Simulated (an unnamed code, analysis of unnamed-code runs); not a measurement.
# H_O in Li2O (Fm-3m), charge 0, part 2 of 2

How does the lattice of Li2O (Fm-3m) respond to H_O at charge 0, and which states lie at the filling edge? The model is a cell of 96 host atoms with 1 O taken out and 1 H put in.

unnamed code; plane-wave PAW DFT, r2SCAN; relaxation and single points of a defect supercell.

So far: The structure; Relaxation, r2SCAN.

## 3. Levels and charges at this geometry

Level of this step: plane-wave PAW DFT, r2SCAN; single point of a neutral defect supercell on the structure relaxed with r2SCAN (unnamed code).

This run also reports how far each state near the gap is spread, and the spin density at the nuclei.

q0_M1.point/input.yaml reads:

```yaml
crystal:
  checkpoint: "../q0_M1.relax_smeared.run"
  host: checkpoint
basis:
  ecutwfc: 500
  xc_grid: 2
hamiltonian:
  xc: r2scan
kpoints:
  mp_grid: { grid: [1, 1, 1] }
magnetization:
  spin_polarized: true
  initial_magnetization: 1
  spin_locking: { lock_magnetization: hard }
scf:
  occupations: { method: fermi_dirac, width: 0.01 }
  max_iter: 100
output:
  forces: true
  eigenvalues: true
  charged_corrections:
    epsilon: 2.93
    static_epsilon: 6.74
    defect_position: [0.5, 0.5, 0.5]
  eigenstates: { localisation: true }
  populations: true
  efg: {}
  band_densities: [{ bands: [v1, v1] }, { bands: [c1, c1] }]
  write_density: true
  write_potential: true
  volumetric_format: npy
  elf: true
checkpoint:
  read: "../q0_M1.relax_smeared.run"
  write: "../q0_M1.point.run"
  compress: false
  write_wavefunctions: false
  write_every: 100000
```

Run with:

```
dft run input.yaml --threads 4 --pin off --max-ram 14131MiB --backend cpu --events-out ev --progress --plain --runs-dir out
```

Numbers of over 12 decimals in the logs are rounded to 6 here.

Log:

```text
[...]
crystal.checkpoint: the structure is that of <dir>, a `relax` run, at its step 15: its result, under r2scan at a charge of 0 e; 96 atoms read, 0 with a starting moment; crystal.structure_sha256 for this input is
[...]
Crystal: 96 atoms, lattice volume = 764.965 Å³
Basis set: ecut = 500 eV, 19549 PW (Γ), exchange–correlation on 144×144×144 points (8 copies of the dense FFT grid, shifted against one another)
Bands: 286, of which v1, the nominal top of the filled ones, is band 190 counted from 1 (189 counted from 0)
Symmetry: 1 space group operations
[...]
k-points: 1
[...]
Stability of the state it starts from, as read at its close in the collinear treatment: not read, because the mixer in use, unlike msr1, does not test its closes by its own steps (another_mixer); its run was given moments
Starting moments: Σ|m| = 1 μB on 96 of 96 sites; this step starts from the density that it was given
[...]
SCF iter   1: F=—  HF=-30872.529122 eV  |F-HF|=—  |Δ(HF+E_count)|=         —  Δρ=3.47e-7 (↑3.47e-7 ↓3.45e-7)  dr2=2.43e-9  dr2_τ=4.64e-11  dr2_m=6.06e-13  M=1.000 μB ∫|m|=1.069 μB  β_m=1.20  ethr=2.03e-12  ⟨swp⟩=3.5  Hψ=1326  notcnv=0
[...]
SCF iter   2: F=-30872.529122 eV  HF=-30872.529122 eV  |F-HF|=8.08e-10  |Δ(HF+E_count)|=  7.42e-10  Δρ=2.62e-7 (↑2.62e-7 ↓2.60e-7)  dr2=1.45e-9  dr2_τ=2.58e-11  dr2_m=1.62e-13  M=1.000 μB ∫|m|=1.069 μB  ethr=1.00e-12  ⟨swp⟩=4.0  Hψ=1621  notcnv=0
SCF 1 converged in 2 iterations: F = -30872.529122 eV  dr2 = 1.45e-9
[...]
this state was not tested for a lower state beside it, because the mixer in use, unlike msr1, does not test its closes by its own steps (another_mixer; see scf.mixing.algorithm and scf.lower_state_search)
SCF converged after 2 iterations
Magnetization: 1.0000 μB (190.0000 up, 189.0000 down)
Absolute magnetization: 1.0699 μB (∫|ρ↑−ρ↓|, with the PAW one-centre terms)
[...]
Per-site moments (μB) at R_I (Å): [(0.000285452, 0.810117), (0.000285263, 0.810108), (0.000440709, 0.814973), [... 93 left out ...]
Free energy (F): -30872.529122 eV
[...]
Internal energy: -30872.529122 eV  (E = F + TS)
E sigma→0 (E₀):  -30872.529122 eV
Fermi energy:    6.898439 (↑ 7.311271, ↓ 5.364672) eV
[...]
--- Forces (eV/Å), atoms counted from 1 ---
  atom   1  Li     0.00078015     0.00039499     0.00072974
  atom   2  Li     0.00048250     0.00079841     0.00043103
  [... 1 atom left out ...]
  atom   4  Li     0.00322749     0.00167909     0.00098675
  [... 15 atoms left out ...]
  atom  20  Li     0.00375222     0.00210354    -0.00102569
  [... 10 atoms left out ...]
  atom  31  Li     0.00425380    -0.00090493     0.00240058
  [... 7 atoms left out ...]
  atom  39  Li     0.00433767    -0.00156147    -0.00223922
  [... 14 atoms left out ...]
  atom  54  Li    -0.00124921     0.00260552     0.00291571
  [... 7 atoms left out ...]
  atom  62  Li    -0.00123276     0.00123233    -0.00282951
  [... 7 atoms left out ...]
  atom  70  O      0.00062552    -0.00247058     0.00243173
  [... 2 atoms left out ...]
  atom  73  Li    -0.00178519    -0.00230944     0.00062124
  [... 15 atoms left out ...]
  atom  89  Li    -0.00160680    -0.00035742    -0.00063179
  [... 3 atoms left out ...]
  atom  93  H     -0.00131091    -0.00072485    -0.00007830
  [... 3 atoms left out ...]
  max |Σ_I F_I| component: 4.52e-2 eV/Å
--- PAW observables at the nuclei: V_zz in 10²¹ V/m², potentials from the cell's mean, atoms counted from 1 ---
  [... 6 lines on atoms farther from the defect left out ...]
  atom   4  Li V_zz =    +0.196122   η = 0.0059   by run symmetry: allowed
            electrostatic potential = -167.504671 V   contact ρ = 94.353136 e/Å³   contact ρ_s (e/Å³): all electrons +0.202545, valence +0.189922
  [... 30 lines on atoms farther from the defect left out ...]
  atom  20  Li V_zz =    +0.196181   η = 0.0060   by run symmetry: allowed
[...]
atom  31  Li V_zz =    +0.196212   η = 0.0057   by run symmetry: allowed
[...]
atom  39  Li V_zz =    +0.196324   η = 0.0066   by run symmetry: allowed
[...]
atom  54  Li V_zz =    +0.225463   η = 0.7432   by run symmetry: allowed
[...]
atom  62  Li V_zz =    +0.225336   η = 0.7433   by run symmetry: allowed
[...]
atom  70  O  V_zz =    +0.198936   η = 0.7754   by run symmetry: allowed
[...]
atom  73  Li V_zz =    +0.225417   η = 0.7418   by run symmetry: allowed
[...]
atom  89  Li V_zz =    +0.225306   η = 0.7434   by run symmetry: allowed
[...]
atom  93  H  V_zz =    -0.713601   η = 0.0002   by run symmetry: allowed
[...]
--- Band table (eV) ---
[...]
--- Löwdin populations: 96 sites ---
  site symbol       q [e]    m [muB]
     0     Li      2.2606     0.0001
     1     Li      2.2606     0.0001
  [... 1 atom left out ...]
     3     Li      2.3440     0.1093
  [... 15 atoms left out ...]
    19     Li      2.3441     0.1093
  [... 10 atoms left out ...]
    30     Li      2.3441     0.1093
  [... 7 atoms left out ...]
    38     Li      2.3440     0.1092
  [... 14 atoms left out ...]
    53     Li      2.2850     0.0067
  [... 7 atoms left out ...]
    61     Li      2.2851     0.0067
  [... 7 atoms left out ...]
    69      O      7.3147     0.0089
  [... 2 atoms left out ...]
    72     Li      2.2850     0.0067
  [... 15 atoms left out ...]
    88     Li      2.2851     0.0067
  [... 3 atoms left out ...]
    92      H      1.6023     0.0994
  [... 3 atoms left out ...]
  spilling = 0.014006 (of n_electrons = 379.000000)
--- Band densities, each state counted as filled ---
  window                                       electrons  max residual (eV)  cut levels
  bands: [v1, v1]                    1.000000 + 1.000000             2.0e-5           0
  bands: [c1, c1]                    1.000000 + 1.000000             7.6e-6           0
```

It took 35 s on 4 threads of Arm Neoverse V2, shared host; peak memory 1.9 GiB; 2.3 min of CPU time.

From eigenstates.tsv, first k-point; energies on the run's zero. The participation number counts the atoms that a state is spread over, of 96; bands count from 0.

```csv
spin,band,energy (eV),occupation,participation,largest share on,share
down,183,2.223,1.00,11.0,O84,0.12
down,184,2.262,1.00,12.0,O83,0.12
down,185,2.600,1.00,39.6,O57,0.04
down,186,2.614,1.00,38.6,O33,0.04
down,187,2.614,1.00,38.6,O21,0.04
down,188,3.114,1.00,6.6,H93,0.34
down,189,7.615,0.00,20.2,H93,0.12
down,190,8.472,0.00,86.2,Li5,0.01
down,191,8.473,0.00,86.1,Li4,0.02
down,192,8.688,0.00,57.6,Li4,0.04
down,193,9.107,0.00,73.8,O9,0.02
up,184,2.252,1.00,11.9,O83,0.11
up,185,2.587,1.00,39.7,O57,0.04
up,186,2.607,1.00,38.4,O33,0.04
up,187,2.607,1.00,38.4,O21,0.04
up,188,2.887,1.00,9.4,H93,0.26
up,189,6.181,1.00,11.0,H93,0.16
up,190,8.446,0.00,73.5,Li4,0.03
up,191,8.454,0.00,86.3,Li5,0.01
up,192,8.462,0.00,85.5,Li4,0.02
up,193,9.018,0.00,27.9,Li4,0.07
up,194,9.019,0.00,27.9,Li20,0.07
```

Under r2SCAN at the zone centre alone, the highest filled state is spin up, spread over 11 of 96 atoms, and the lowest empty one, 1.43 eV above it, is spin down, spread over 20 of 96 atoms.

Löwdin populations of the atoms near the centre, and their excess over far atoms of the same element, which can also hold differences between inequivalent host sites (the log counts sites from 0):

```csv
atom,distance from the centre (Å),electrons,excess
H93,1.35,1.602,-
Li62,2.08,2.285,0.025
Li89,2.08,2.285,0.025
Li54,2.08,2.285,0.025
Li73,2.08,2.285,0.025
Li20,2.12,2.344,0.084
Li39,2.12,2.344,0.084
Li4,2.13,2.344,0.084
```

The largest moments in the atoms' spheres: H93 0.07, Li20 0.02, Li4 0.02, Li31 0.02, Li39 0.02, O47 0.01 μB.

Contact couplings A = (2/3) μ0 ge μB gN μN ρs / (2S h), for each element's most abundant magnetic isotope:

```csv
atom,isotope,distance from the centre (Å),contact spin density (e/Å³),A (MHz)
H93,1H,1.35,0.302,200.4
Li4,7Li,2.13,0.203,52.1
Li20,7Li,2.12,0.202,52.1
Li31,7Li,2.13,0.202,52.1
Li39,7Li,2.12,0.202,52.1
O47,17O,3.26,0.138,-12.4
O48,17O,3.27,0.138,-12.4
O24,17O,3.27,0.138,-12.4
O35,17O,3.27,0.138,-12.4
O70,17O,3.22,0.123,-11.0
```

Spin density in the ac plane at fractional y = 0.500, through the centre, with atoms of O and H within 0.45 Å of it.

Values in e/Å³, 13 rows by 16 columns, each cell a mean:
```
0.00 0.00 0.00 0.00 0.00 0.00 0.00 0.00 0.00 0.00 0.00 0.00 0.00 0.00 0.00 0.00
0.00 0.00 0.00 0.00 0.00 0.00 0.00 0.00 0.00 0.00 0.00 0.00 0.00 0.00 0.00 0.00
0.00 0.00 0.00 0.01 0.00 0.00 0.00 0.00 0.00 0.00 0.00 0.00 0.00 0.00 0.00 0.00
0.00 0.00 0.00 0.01 0.03 0.00 0.00 0.01 0.01 0.00 0.00 0.00 0.01 0.00 0.00 0.00
0.00 0.00 0.00 0.00 0.00 0.01 0.03 0.03 0.02 0.00 0.00 0.00 0.00 0.00 0.00 0.00
0.00 0.00 0.00 0.00 0.01 0.04 0.07 0.06 0.02 0.00 0.03 0.03 0.01 0.00 0.00 0.00
0.02 0.00 0.00 0.00 0.02 0.05 0.08 0.07 0.02 0.00 0.11 0.07 0.02 0.00 0.00 0.01
0.00 0.00 0.00 0.00 0.01 0.03 0.06 0.05 0.02 0.00 0.01 0.02 0.01 0.00 0.00 0.00
0.00 0.00 0.00 0.00 0.00 0.01 0.02 0.02 0.01 0.00 0.00 0.00 0.00 0.00 0.00 0.00
0.00 0.00 0.00 0.01 0.03 0.00 0.00 0.01 0.00 0.00 0.00 0.00 0.01 0.00 0.00 0.00
0.00 0.00 0.00 0.01 0.00 0.00 0.00 0.00 0.00 0.00 0.00 0.00 0.00 0.00 0.00 0.00
0.00 0.00 0.00 0.00 0.00 0.00 0.00 0.00 0.00 0.00 0.00 0.00 0.00 0.00 0.00 0.00
0.00 0.00 0.00 0.00 0.00 0.00 0.00 0.00 0.00 0.00 0.00 0.00 0.00 0.00 0.00 0.00
```
Columns run along a (9.1 Å), rows up along c (9.1 Å). Atoms in or near the plane, at fractional coordinates: O at (0.00, 0.00), O at (0.25, 0.25), O at (0.00, 0.50), O at (0.25, 0.75), O at (0.50, 0.00), O at (0.75, 0.24), H at (0.65, 0.50), O at (0.75, 0.76).

ELF in the ac plane at fractional y = 0.500, through the centre, with atoms of O and H within 0.45 Å of it. It is the smooth field of the valence electrons, not physical close to the nuclei.

Ten even steps from '_' (0.03) to '@' (1.00), each cell a mean:
```
++####++..________--**%%****####==..________::**%%##
%%##**::__________..==##%%%%##++::____....____--##%%
**++::__..--====::__..--****++::__..==++++--____--++
::..__..==######**::____::::..__..==######**--____..
______==##%%######++..__________==##%%####%%**::____
____..++####--++%%**--________..++####==++%%##--____
____..++####**##%%**::________..==####**##%%**--____
______::**##%%##**==........____..==**####**--..____
==--..__::++**++--::::==++--........::--==--____::==
##**==..__..::....--**####++==++**++--..______::++##
##%%##--______..==##@@@@%%****@@@@@@@@++..__..++####
--####++..____::**%%@@@@@@**##@@@@@@@@%%::__::**%%++
++####++..____::++%%@@@@@@****@@@@@@@@##::__::**%%##
%%##**::______..::++##%%%%**++##@@%%**--____..==##%%
**++::__..--==--::::==****==::::::::....::..__..==**
::..__..==**####++::..::--::______::==****++::____::
______==##%%######++::..________--**####%%##++::____
____..++####==++%%**--________..++####++++%%##--____
____..++####++**%%**::________..==####++**%%**--____
______::**##%%%%##==..__________::**##%%%%##++..____
==--..__::++****==____::====::____--**##**++..__..--
##**==..__..::::____::++####**==____::----..__::++##
##%%##==__________::++######%%##--__________..++##%%
--####++..________--##%%++--####++..________--**%%**
```
Columns run along a (9.1 Å), rows up along c (9.1 Å). Atoms in or near the plane, at fractional coordinates: O at (0.00, 0.00), O at (0.25, 0.25), O at (0.00, 0.50), O at (0.25, 0.75), O at (0.50, 0.00), O at (0.75, 0.24), H at (0.65, 0.50), O at (0.75, 0.76).

Electrostatic potential energy in the ac plane at fractional y = 0.500, through the centre, with atoms of O and H within 0.45 Å of it. With pseudopotentials it is smooth inside the atoms' cores, unlike the true potential.

Ten even steps from '_' (-38 eV) to '@' (8 eV), each cell a mean:
```
__--%%@@@@@@@@@@@@@@@@**..__--@@@@@@@@@@@@@@@@@@##..
**%%@@@@@@@@@@@@@@@@@@@@##**%%@@@@@@@@@@@@@@@@@@@@##
@@@@@@@@@@@@@@@@@@@@@@@@@@@@@@@@@@@@@@@@@@@@@@@@@@@@
@@@@@@@@@@@@%%@@@@@@@@@@@@@@@@@@@@@@@@%%%%@@@@@@@@@@
@@@@@@@@@@++::--%%@@@@@@@@@@@@@@@@@@++..::##@@@@@@@@
@@@@@@@@%%..____++@@@@@@@@@@@@@@@@%%::____++@@@@@@@@
@@@@@@@@%%--__..##@@@@@@@@@@@@@@@@@@++..::##@@@@@@@@
@@@@@@@@@@%%**##@@@@@@@@@@@@@@@@@@@@@@%%%%@@@@@@@@@@
@@@@@@@@@@@@@@@@@@@@@@@@@@@@@@@@@@@@@@@@@@@@@@@@@@@@
@@@@@@@@@@@@@@@@@@@@@@@@@@@@@@@@@@@@@@@@@@@@@@@@@@@@
::**@@@@@@@@@@@@@@@@@@@@@@@@@@@@%%%%@@@@@@@@@@@@%%--
__::%%@@@@@@@@@@@@@@@@@@@@@@@@@@--..%%@@@@@@@@@@++__
__--%%@@@@@@@@@@@@@@@@@@@@@@@@@@**==@@@@@@@@@@@@**..
**%%@@@@@@@@@@@@@@@@@@@@@@@@@@@@@@@@@@@@@@@@@@@@@@##
@@@@@@@@@@@@@@@@@@@@@@@@@@@@@@@@@@@@@@@@@@@@@@@@@@@@
@@@@@@@@@@@@@@@@@@@@@@@@@@@@@@@@@@@@@@@@@@@@@@@@@@@@
@@@@@@@@@@++--==%%@@@@@@@@@@@@@@@@@@##==++%%@@@@@@@@
@@@@@@@@%%::____**@@@@@@@@@@@@@@@@@@--____++@@@@@@@@
@@@@@@@@%%--__..**@@@@@@@@@@@@@@@@@@--____++@@@@@@@@
@@@@@@@@@@%%**##@@@@@@@@@@@@@@@@@@@@##==++%%@@@@@@@@
@@@@@@@@@@@@@@@@@@@@@@@@@@@@@@@@@@@@@@@@@@@@@@@@@@@@
@@@@@@@@@@@@@@@@@@@@@@@@@@@@@@@@@@@@@@@@@@@@@@@@@@@@
::++@@@@@@@@@@@@@@@@@@%%--::**@@@@@@@@@@@@@@@@@@%%==
__::%%@@@@@@@@@@@@@@@@++____::%%@@@@@@@@@@@@@@@@**__
```
Columns run along a (9.1 Å; values clipped at the 3rd and 97th percentile), rows up along c (9.1 Å). Atoms in or near the plane, at fractional coordinates: O at (0.00, 0.00), O at (0.25, 0.25), O at (0.00, 0.50), O at (0.25, 0.75), O at (0.50, 0.00), O at (0.75, 0.24), H at (0.65, 0.50), O at (0.75, 0.76).

From the caveats of place-levels on the r2SCAN run of this state at the zone centre alone, each cut to its opening words:

- charge 0 (1 μB): its only k-point is the zone centre, where a defect's energies can be off by tenths of an eV or more
- charge 0 (1 μB): its displacements don't fall off away from the defect: farther atoms stand 0.012 Å off the host's places
- charge 0 (1 μB): flagged: stability check not made

## 4. What came out

```yaml
charge: 0
total_moment: 1.00 μB, locked in the input
energy_gained_in_the_first_finished_relaxation_of_this_state_as_set_up: 1.62 eV, from the randomly displaced start
largest_displacement_from_the_ideal_sites: 1.35 Å
neighbours_of_h93: Li 1.69, Li 1.69, Li 1.69, Li 1.69, O 2.56, O 2.56, O 2.56, O 2.56, Li 2.60, Li 2.60, Li 2.60, Li 2.60 Å
move_of_h93_off_its_site: 1.35 Å
highest_filled_state_at_the_first_k_point: spin up, spread over 11 of 96 atoms
lowest_empty_state_at_the_first_k_point: 1.43 eV above it, spin down, spread over 20 of 96 atoms
largest_contact_hyperfine_coupling: 200 MHz (1H, H93)
```

**Reading.** At charge 0 the cell relaxes by 1.62 eV from its start (a figure that depends in part on that start) in its first finished relaxation; after the last one (r2SCAN) atoms stand up to 1.35 Å from the ideal sites; at the first k-point the highest filled state is spread over 11 of 96 atoms and the lowest empty one lies 1.43 eV above it. place-levels (r2SCAN) holds charge 0 at 1 μB, and puts (+1/0) at 4.99 eV above the valence top, with a gap of 5.77 eV. The energy fell by 1.621 eV from the randomly displaced start; against the sites as typed, H93 ends farthest off, by 1.35 Å, once the mean shift is taken out. H93 ends 1.35 Å from where it was put, so the defect's name tells the start alone. Keep in mind: sampling at the zone centre alone can move energies of charged and open-shell states by tenths of an eV or more in cells of this size; r2SCAN makes the gap too small and tends to spread out bound carriers.

[Logs are printed without paths, hosts, clocks, repeated set-up lines and the standing remarks that a program may print on its own settings, such as how far it seeks lower states.]

[Hosts, paths, dates, database ids (printed as entryN), source tags and the programs' standing remarks are cut or masked in the printed files.]

[A defect's name tells the site on which it was built; relaxed atoms can leave that site.]

[For some hosts the program warned that the k-mesh of the response run may be too coarse for force constants and the static dielectric constant; such warnings are not shown here.]
